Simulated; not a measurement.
# C (Diamond) under biaxial strain, [001] free, part 2 of 3

How do the gap, the valleys and the masses of C (Diamond) change in a film strained to its substrate, grown along [001]? The cell was relaxed beforehand at this level; its volume lies 0.5 % under that of the starting entry.

DFT r2SCAN, scalar-relativistic, plane waves, PAW; PAW set soft_1.

So far, gap (eV): step 4 (band edges, strain +0 %) 4.36; step 6 (strain -0.005) 4.30; step 8 (strain 0.005) 4.17; step 10 (strain -0.01) 4.23.

## (11) Cell, strain +1 %

File input.yaml:

```yaml
crystal:
  lattice:
    - [0.0, 1.7979459266, 1.7763379081]
    - [1.7979459266, 0.0, 1.7763379081]
    - [1.7979459266, 1.7979459266, 0.0]
  atoms:
    - { symbol: C, position: [0.5, 0.5, 0.5] }
    - { symbol: C, position: [0.75, 0.75, 0.75] }
kpoints:
  mp_grid: { grid: [8, 8, 8] }
hamiltonian:
  xc: r2scan
  pseudopotentials: { kind: paw, paw: { folder: soft_1 } }
scf:
  occupations: { method: gaussian, width: 0.02 }
output:
  forces: true
  stress: true
  eigenvalues: true
```

The run is started by

```bash
> dft run input.yaml --threads 4 --pin off --max-ram 9216MiB --backend cpu --events-out ev --progress --plain --runs-dir out
```

Numbers of over 12 decimals in the logs are rounded to 6 here.

The program printed:

```text
[...]
Crystal: 2 atoms, lattice volume = 11.484 Å³
Basis set: ecut = 500 eV, 283 PW (Γ), exchange–correlation on 80×80×80 points (64 copies of the dense FFT grid, shifted against one another)
Bands: 8, of which v1, the nominal top of the filled ones, is band 4 counted from 1 (3 counted from 0)
Symmetry: 16 space group operations
[...]
k-points: 59 of 512
[...]
Free energy (F): -503.097793 eV
[...]
Internal energy: -503.097793 eV  (E = F + TS)
E sigma→0 (E₀):  -503.097793 eV
Fermi energy:    15.221500 eV
[...]
--- Stress (GPa, compression-positive) ---
      -11.587744       0.000000       0.000000
        0.000000     -11.587744       0.000000
        0.000000       0.000000       0.003210
  P = ⅓ Tr σ = -7.7241 GPa (-77.241 kbar)
--- Band table (eV; the first three rows and the last of 59) ---
[...]
[key lines of the parts left out:]
SCF converged after 6 iterations
```

Elapsed: 0.38 s, on 4 threads of Intel Xeon Platinum 8559C (Emerald Rapids), shared host; peak memory 0.34 GiB; 0.97 s of CPU time.

With a free strain of -0.21 %, built into this cell, the stress on the free axis is gone.

## (12) Band edges, strain +1 %

input.yaml, the sections that differ from step 11:

```yaml
scf:
  occupations: { method: gaussian, width: 0.01 }
  n_extra_bands: 8
output:
  eigenvalues: true
  eigenstates:
    kpoints:
      - [0.0, 0.360126022, 0.360126022]
      - [0.0, 0.362415238, 0.362415238]
      - [0.002289216, 0.360126022, 0.362415238]
      - [0.002261704, 0.362387725, 0.360126022]
      - [0.00161872, 0.361744742, 0.363363462]
      - [-0.00161872, 0.361744742, 0.360126022]
      - [0.001599266, 0.363344008, 0.361744742]
      - [-0.001599266, 0.360145476, 0.361744742]
      [... 151 more points cut here ...]
checkpoint:
  read: start.run
  write: ck
  compress: false
  write_wavefunctions: false
  write_every: 100000
# crystal, kpoints, hamiltonian: as in step 11
```

The program printed:

```text
[...]
Crystal: 2 atoms, lattice volume = 11.484 Å³
Basis set: ecut = 500 eV, 283 PW (Γ), exchange–correlation on 80×80×80 points (64 copies of the dense FFT grid, shifted against one another)
Bands: 12, of which v1, the nominal top of the filled ones, is band 4 counted from 1 (3 counted from 0)
Symmetry: 16 space group operations
[...]
k-points: 59 of 512
[...]
Fermi energy:    15.221523 eV
[...]
--- Band table (eV; the first three rows and the last of 59) ---
  k-point 0: bands = [-9.4133, 13.0349, 13.0349, 13.2221, 18.8346, 18.9951, 18.9951, 26.5306, ... 4 higher]
  k-point 1: bands = [-8.9660, 10.5430, 12.3439, 12.4848, 19.7723, 19.8869, 20.2845, 27.0192, ... 4 higher]
  k-point 2: bands = [-7.6390, 6.1650, 11.1785, 11.3539, 21.1501, 21.2618, 21.5445, 28.2687, ... 4 higher]
  k-point 58: bands = [-0.2619, -0.2619, 6.4025, 6.4025, 17.8951, 17.8951, 30.8356, 30.8356, ... 4 higher]
[key lines of the parts left out:]
SCF converged after 2 iterations
Free energy (F): -503.097793 eV
```

The job ended after 0.57 s (4 threads; peak memory 0.33 GiB).

Principal masses from central differences at 0.008 and 0.03 1/Å; none where several bands meet, where no mass tensor could be fitted or where the gap at the point is too small for a parabola. Band extrema:

| band | point | k1 | k2 | k3 | valleys in the zone | degeneracy | E - E_VBM (eV) | direct gap there (eV) | m1 (m_e) | m2 (m_e) | m3 (m_e) | DOS mass of one valley (m_e) | conductivity mass (m_e) | non-parabolicity (1/eV) |
| --- | --- | --- | --- | --- | --- | --- | --- | --- | --- | --- | --- | --- | --- | --- |
| conduction | Γ-X | 0 | 0.3601 | 0.3601 | 4 | 1 | 4.294 | 10.19 | 0.275 | 0.276 | 1.57 | 0.492 | 0.38 | - |
| conduction | Γ-X | 0.3631 | 0.3631 | 0 | 2 | 1 | 3.995 | 10.11 | 0.275 | 0.275 | 1.51 | 0.486 | 0.378 | - |
| valence | Γ | 0 | 0 | 0 | 1 | 1 | 0 | 5.613 | 0.271 | 0.271 | 0.474 | 0.326 | 0.316 | - |

The gap is 3.995 eV, -365 meV against the first member of the series.

## (13) Cell, strain -1.5 %

input.yaml, the sections that differ from step 12:

```yaml
crystal:
  lattice:
    - [0.0, 1.7534423146, 1.7859924821]
    - [1.7534423146, 0.0, 1.7859924821]
    - [1.7534423146, 1.7534423146, 0.0]
  atoms:
    - { symbol: C, position: [0.5, 0.5, 0.5] }
    - { symbol: C, position: [0.75, 0.75, 0.75] }
scf:
  occupations: { method: gaussian, width: 0.02 }
output:
  forces: true
  stress: true
  eigenvalues: true
# kpoints, hamiltonian: as in step 12
# checkpoint: removed
```

The program printed:

```text
[...]
Crystal: 2 atoms, lattice volume = 10.982 Å³
Basis set: ecut = 500 eV, 283 PW (Γ), exchange–correlation on 80×80×80 points (64 copies of the dense FFT grid, shifted against one another)
Bands: 8, of which v1, the nominal top of the filled ones, is band 4 counted from 1 (3 counted from 0)
Symmetry: 16 space group operations
[...]
k-points: 59 of 512
[...]
Free energy (F): -503.086428 eV
[...]
Internal energy: -503.086428 eV  (E = F + TS)
E sigma→0 (E₀):  -503.086428 eV
Fermi energy:    16.102362 eV
[...]
--- Stress (GPa, compression-positive) ---
       19.128413       0.000000       0.000000
        0.000000      19.128413       0.000000
        0.000000       0.000000      -0.002424
  P = ⅓ Tr σ = 12.7515 GPa (127.515 kbar)
--- Band table (eV; the first three rows and the last of 59) ---
[...]
[key lines of the parts left out:]
SCF converged after 6 iterations
```

It took 0.42 s on 4 threads; peak memory 0.34 GiB; 1.1 s of CPU time.

With a free strain of +0.33 %, built into this cell, the stress on the free axis is gone.

## (14) Band edges, strain -1.5 %

input.yaml, the sections that differ from step 13:

```yaml
scf:
  occupations: { method: gaussian, width: 0.01 }
  n_extra_bands: 8
output:
  eigenvalues: true
  eigenstates:
    kpoints:
      - [0.0, 0.364038235, 0.364038235]
      - [0.0, 0.366270788, 0.366270788]
      - [0.002232552, 0.364038235, 0.366270788]
      - [0.002273996, 0.366312232, 0.364038235]
      - [0.001578653, 0.365616888, 0.367195541]
      - [-0.001578653, 0.365616888, 0.364038235]
      - [0.001607958, 0.367224846, 0.365616888]
      - [-0.001607958, 0.36400893, 0.365616888]
      [... 151 more points cut here ...]
checkpoint:
  read: start.run
  write: ck
  compress: false
  write_wavefunctions: false
  write_every: 100000
# crystal, kpoints, hamiltonian: as in step 13
```

The program printed:

```text
[...]
Crystal: 2 atoms, lattice volume = 10.982 Å³
Basis set: ecut = 500 eV, 283 PW (Γ), exchange–correlation on 80×80×80 points (64 copies of the dense FFT grid, shifted against one another)
Bands: 12, of which v1, the nominal top of the filled ones, is band 4 counted from 1 (3 counted from 0)
Symmetry: 16 space group operations
[...]
k-points: 59 of 512
[...]
Fermi energy:    16.102384 eV
[...]
--- Band table (eV; the first three rows and the last of 59) ---
  k-point 0: bands = [-9.2178, 13.7120, 14.0159, 14.0159, 19.8048, 19.8048, 20.0541, 28.4138, ... 4 higher]
  k-point 1: bands = [-8.7565, 11.2716, 13.0911, 13.3100, 20.7618, 20.8359, 21.3809, 28.8235, ... 4 higher]
  k-point 2: bands = [-7.3869, 6.7630, 11.8616, 12.1447, 22.1665, 22.2720, 22.8433, 29.8507, ... 4 higher]
  k-point 58: bands = [-0.0993, -0.0993, 7.2536, 7.2536, 19.3178, 19.3178, 32.2521, 32.2521, ... 4 higher]
[key lines of the parts left out:]
SCF converged after 2 iterations
Free energy (F): -503.086428 eV
```

Wall time 0.55 s (4 threads); peak memory 0.33 GiB.

Principal masses from central differences at 0.008 and 0.03 1/Å; none where several bands meet, where no mass tensor could be fitted or where the gap at the point is too small for a parabola. Band extrema:

| band | point | k1 | k2 | k3 | valleys in the zone | degeneracy | E - E_VBM (eV) | direct gap there (eV) | m1 (m_e) | m2 (m_e) | m3 (m_e) | DOS mass of one valley (m_e) | conductivity mass (m_e) | non-parabolicity (1/eV) |
| --- | --- | --- | --- | --- | --- | --- | --- | --- | --- | --- | --- | --- | --- | --- |
| conduction | Γ-X | 0 | 0.364 | 0.364 | 4 | 1 | 4.169 | 10.47 | 0.273 | 0.276 | 1.55 | 0.489 | 0.379 | - |
| conduction | Γ-X | 0.3591 | 0.3591 | 0 | 2 | 1 | 4.635 | 10.65 | 0.275 | 0.275 | 1.64 | 0.499 | 0.381 | - |
| valence | Γ | 0 | 0 | 0 | 1 | 2 | 0 | 5.789 | - | - | - | - | - | - |

The gap is 4.169 eV, -190 meV against the first member of the series.

## (15) Cell, strain +1.5 %

input.yaml, the sections that differ from step 14:

```yaml
crystal:
  lattice:
    - [0.0, 1.806846649, 1.7744490006]
    - [1.806846649, 0.0, 1.7744490006]
    - [1.806846649, 1.806846649, 0.0]
  atoms:
    - { symbol: C, position: [0.5, 0.5, 0.5] }
    - { symbol: C, position: [0.75, 0.75, 0.75] }
scf:
  occupations: { method: gaussian, width: 0.02 }
output:
  forces: true
  stress: true
  eigenvalues: true
# kpoints, hamiltonian: as in step 14
# checkpoint: removed
```

The program printed:

```text
[...]
Crystal: 2 atoms, lattice volume = 11.586 Å³
Basis set: ecut = 500 eV, 299 PW (Γ), exchange–correlation on 80×80×80 points (64 copies of the dense FFT grid, shifted against one another)
Bands: 8, of which v1, the nominal top of the filled ones, is band 4 counted from 1 (3 counted from 0)
Symmetry: 16 space group operations
[...]
k-points: 59 of 512
[...]
Free energy (F): -503.087594 eV
[...]
Internal energy: -503.087594 eV  (E = F + TS)
E sigma→0 (E₀):  -503.087594 eV
Fermi energy:    15.035025 eV
[...]
--- Stress (GPa, compression-positive) ---
      -17.055752       0.000000       0.000000
        0.000000     -17.055752       0.000000
        0.000000       0.000000       0.009432
  P = ⅓ Tr σ = -11.3674 GPa (-113.674 kbar)
--- Band table (eV; the first three rows and the last of 59) ---
[...]
[key lines of the parts left out:]
SCF converged after 6 iterations
```

Wall time 0.41 s (4 threads); peak memory 0.35 GiB.

With a free strain of -0.32 %, built into this cell, the stress on the free axis is gone.

## (16) Band edges, strain +1.5 %

input.yaml, the sections that differ from step 15:

```yaml
scf:
  occupations: { method: gaussian, width: 0.01 }
  n_extra_bands: 8
output:
  eigenvalues: true
  eigenstates:
    kpoints:
      - [0.0, 0.35939492, 0.35939492]
      - [0.0, 0.361695469, 0.361695469]
      - [0.002300549, 0.35939492, 0.361695469]
      - [0.002259299, 0.361654219, 0.35939492]
      - [0.001626734, 0.361021654, 0.362648387]
      - [-0.001626734, 0.361021654, 0.35939492]
      - [0.001597565, 0.362619219, 0.361021654]
      - [-0.001597565, 0.359424089, 0.361021654]
      [... 151 more points cut here ...]
checkpoint:
  read: start.run
  write: ck
  compress: false
  write_wavefunctions: false
  write_every: 100000
# crystal, kpoints, hamiltonian: as in step 15
```

The program printed:

```text
[...]
Crystal: 2 atoms, lattice volume = 11.586 Å³
Basis set: ecut = 500 eV, 299 PW (Γ), exchange–correlation on 80×80×80 points (64 copies of the dense FFT grid, shifted against one another)
Bands: 12, of which v1, the nominal top of the filled ones, is band 4 counted from 1 (3 counted from 0)
Symmetry: 16 space group operations
[...]
k-points: 59 of 512
[...]
Fermi energy:    15.035050 eV
[...]
--- Band table (eV; the first three rows and the last of 59) ---
  k-point 0: bands = [-9.4504, 12.8477, 12.8477, 13.1243, 18.6016, 18.8408, 18.8408, 26.1629, ... 4 higher]
  k-point 1: bands = [-9.0056, 10.4000, 12.1598, 12.3696, 19.5346, 19.7196, 20.1064, 26.6670, ... 4 higher]
  k-point 2: bands = [-7.6869, 6.0505, 10.9951, 11.2545, 20.8623, 21.0679, 21.3806, 27.9607, ... 4 higher]
  k-point 58: bands = [-0.2945, -0.2945, 6.2418, 6.2418, 17.6235, 17.6235, 30.5599, 30.5599, ... 4 higher]
[key lines of the parts left out:]
SCF converged after 2 iterations
Free energy (F): -503.087594 eV
```

Run time: 0.56 s. Hardware: 4 threads; peak memory 0.33 GiB.

Principal masses from central differences at 0.008 and 0.03 1/Å; none where several bands meet, where no mass tensor could be fitted or where the gap at the point is too small for a parabola. Band extrema:

| band | point | k1 | k2 | k3 | valleys in the zone | degeneracy | E - E_VBM (eV) | direct gap there (eV) | m1 (m_e) | m2 (m_e) | m3 (m_e) | DOS mass of one valley (m_e) | conductivity mass (m_e) | non-parabolicity (1/eV) |
| --- | --- | --- | --- | --- | --- | --- | --- | --- | --- | --- | --- | --- | --- | --- |
| conduction | Γ-X | 0 | 0.3594 | 0.3594 | 4 | 1 | 4.264 | 10.13 | 0.275 | 0.277 | 1.57 | 0.493 | 0.38 | - |
| conduction | Γ-X | 0.3638 | 0.3638 | 0 | 2 | 1 | 3.818 | 10 | 0.275 | 0.275 | 1.49 | 0.484 | 0.378 | - |
| valence | Γ | 0 | 0 | 0 | 1 | 1 | 0 | 5.477 | 0.268 | 0.268 | 0.474 | 0.324 | 0.313 | - |

The gap is 3.818 eV, -542 meV against the first member of the series.

## (17) Cell, strain -2 %

input.yaml, the sections that differ from step 16:

```yaml
crystal:
  lattice:
    - [0.0, 1.7445415922, 1.7879826222]
    - [1.7445415922, 0.0, 1.7879826222]
    - [1.7445415922, 1.7445415922, 0.0]
  atoms:
    - { symbol: C, position: [0.5, 0.5, 0.5] }
    - { symbol: C, position: [0.75, 0.75, 0.75] }
scf:
  occupations: { method: gaussian, width: 0.02 }
output:
  forces: true
  stress: true
  eigenvalues: true
# kpoints, hamiltonian: as in step 16
# checkpoint: removed
```

The program printed:

```text
[...]
Crystal: 2 atoms, lattice volume = 10.883 Å³
Basis set: ecut = 500 eV, 283 PW (Γ), exchange–correlation on 80×80×72 points (64 copies of the dense FFT grid, shifted against one another)
Bands: 8, of which v1, the nominal top of the filled ones, is band 4 counted from 1 (3 counted from 0)
Symmetry: 16 space group operations
[...]
k-points: 59 of 512
[...]
Free energy (F): -503.070773 eV
[...]
Internal energy: -503.070773 eV  (E = F + TS)
E sigma→0 (E₀):  -503.070773 eV
Fermi energy:    16.274772 eV
[...]
--- Stress (GPa, compression-positive) ---
       25.994605       0.000000       0.000000
        0.000000      25.994605       0.000000
        0.000000       0.000000      -0.007427
  P = ⅓ Tr σ = 17.3273 GPa (173.273 kbar)
--- Band table (eV; the first three rows and the last of 59) ---
[...]
[key lines of the parts left out:]
SCF converged after 6 iterations
```

It took 0.4 s on 4 threads; peak memory 0.33 GiB; 1 s of CPU time.

With a free strain of +0.44 %, built into this cell, the stress on the free axis is gone.

## (18) Band edges, strain -2 %

input.yaml, the sections that differ from step 17:

```yaml
scf:
  occupations: { method: gaussian, width: 0.01 }
  n_extra_bands: 8
output:
  eigenvalues: true
  eigenstates:
    kpoints:
      - [0.0, 0.364858476, 0.364858476]
      - [0.0, 0.367079695, 0.367079695]
      - [0.002221219, 0.364858476, 0.367079695]
      - [0.00227653, 0.367135006, 0.364858476]
      - [0.001570639, 0.366429115, 0.367999754]
      - [-0.001570639, 0.366429115, 0.364858476]
      - [0.00160975, 0.368038865, 0.366429115]
      - [-0.00160975, 0.364819365, 0.366429115]
      [... 151 more points cut here ...]
checkpoint:
  read: start.run
  write: ck
  compress: false
  write_wavefunctions: false
  write_every: 100000
# crystal, kpoints, hamiltonian: as in step 17
```

The program printed:

```text
[...]
Crystal: 2 atoms, lattice volume = 10.883 Å³
Basis set: ecut = 500 eV, 283 PW (Γ), exchange–correlation on 80×80×72 points (64 copies of the dense FFT grid, shifted against one another)
Bands: 12, of which v1, the nominal top of the filled ones, is band 4 counted from 1 (3 counted from 0)
Symmetry: 16 space group operations
[...]
k-points: 59 of 512
[...]
Fermi energy:    16.274794 eV
[...]
--- Band table (eV; the first three rows and the last of 59) ---
  k-point 0: bands = [-9.1765, 13.8097, 14.2215, 14.2215, 19.9746, 19.9746, 20.3092, 28.7987, ... 4 higher]
  k-point 1: bands = [-8.7124, 11.4191, 13.2193, 13.5128, 20.9447, 21.0209, 21.6445, 29.1925, ... 4 higher]
  k-point 2: bands = [-7.3339, 6.8878, 11.9652, 12.3482, 22.3142, 22.4823, 23.1703, 30.1752, ... 4 higher]
  k-point 58: bands = [-0.0669, -0.0669, 7.4339, 7.4339, 19.6156, 19.6156, 32.5427, 32.5427, ... 4 higher]
[key lines of the parts left out:]
SCF converged after 2 iterations
Free energy (F): -503.070773 eV
```

The job ended after 0.55 s (4 threads; peak memory 0.32 GiB).

Principal masses from central differences at 0.008 and 0.03 1/Å; none where several bands meet, where no mass tensor could be fitted or where the gap at the point is too small for a parabola. Band extrema:

| band | point | k1 | k2 | k3 | valleys in the zone | degeneracy | E - E_VBM (eV) | direct gap there (eV) | m1 (m_e) | m2 (m_e) | m3 (m_e) | DOS mass of one valley (m_e) | conductivity mass (m_e) | non-parabolicity (1/eV) |
| --- | --- | --- | --- | --- | --- | --- | --- | --- | --- | --- | --- | --- | --- | --- |
| conduction | Γ-X | 0 | 0.3649 | 0.3649 | 4 | 1 | 4.104 | 10.53 | 0.273 | 0.277 | 1.55 | 0.489 | 0.378 | - |
| conduction | Γ-X | 0.3581 | 0.3581 | 0 | 2 | 1 | 4.729 | 10.75 | 0.275 | 0.275 | 1.67 | 0.502 | 0.381 | - |
| valence | Γ | 0 | 0 | 0 | 1 | 2 | 0 | 5.753 | - | - | - | - | - | - |

The gap is 4.104 eV, -256 meV against the first member of the series.

## (19) Cell, strain +2 %

input.yaml, the sections that differ from step 18:

```yaml
crystal:
  lattice:
    - [0.0, 1.8157473714, 1.772567545]
    - [1.8157473714, 0.0, 1.772567545]
    - [1.8157473714, 1.8157473714, 0.0]
  atoms:
    - { symbol: C, position: [0.5, 0.5, 0.5] }
    - { symbol: C, position: [0.75, 0.75, 0.75] }
scf:
  occupations: { method: gaussian, width: 0.02 }
output:
  forces: true
  stress: true
  eigenvalues: true
# kpoints, hamiltonian: as in step 18
# checkpoint: removed
```

The program printed:

```text
[...]
Crystal: 2 atoms, lattice volume = 11.688 Å³
Basis set: ecut = 500 eV, 299 PW (Γ), exchange–correlation on 80×80×80 points (64 copies of the dense FFT grid, shifted against one another)
Bands: 8, of which v1, the nominal top of the filled ones, is band 4 counted from 1 (3 counted from 0)
Symmetry: 16 space group operations
[...]
k-points: 59 of 512
[...]
Free energy (F): -503.073527 eV
[...]
Internal energy: -503.073527 eV  (E = F + TS)
E sigma→0 (E₀):  -503.073527 eV
Fermi energy:    14.850671 eV
[...]
--- Stress (GPa, compression-positive) ---
      -22.311874       0.000000       0.000000
        0.000000     -22.311874       0.000000
        0.000000       0.000000       0.019477
  P = ⅓ Tr σ = -14.8681 GPa (-148.681 kbar)
--- Band table (eV; the first three rows and the last of 59) ---
[...]
[key lines of the parts left out:]
SCF converged after 6 iterations
```

It took 0.4 s on 4 threads; peak memory 0.34 GiB; 1 s of CPU time.

With a free strain of -0.43 %, built into this cell, the stress on the free axis is gone.

(Continued in part 3 of 3.)

[Launcher and loader lines and one remark on files are left out of these logs.]

[Logs are printed without paths, hosts, clocks, repeated set-up lines and the standing remarks that a program may print on its own settings, such as how far it seeks lower states.]

[Hosts, paths, dates, database ids (printed as entryN), source tags and the programs' standing remarks are cut or masked in the printed files.]
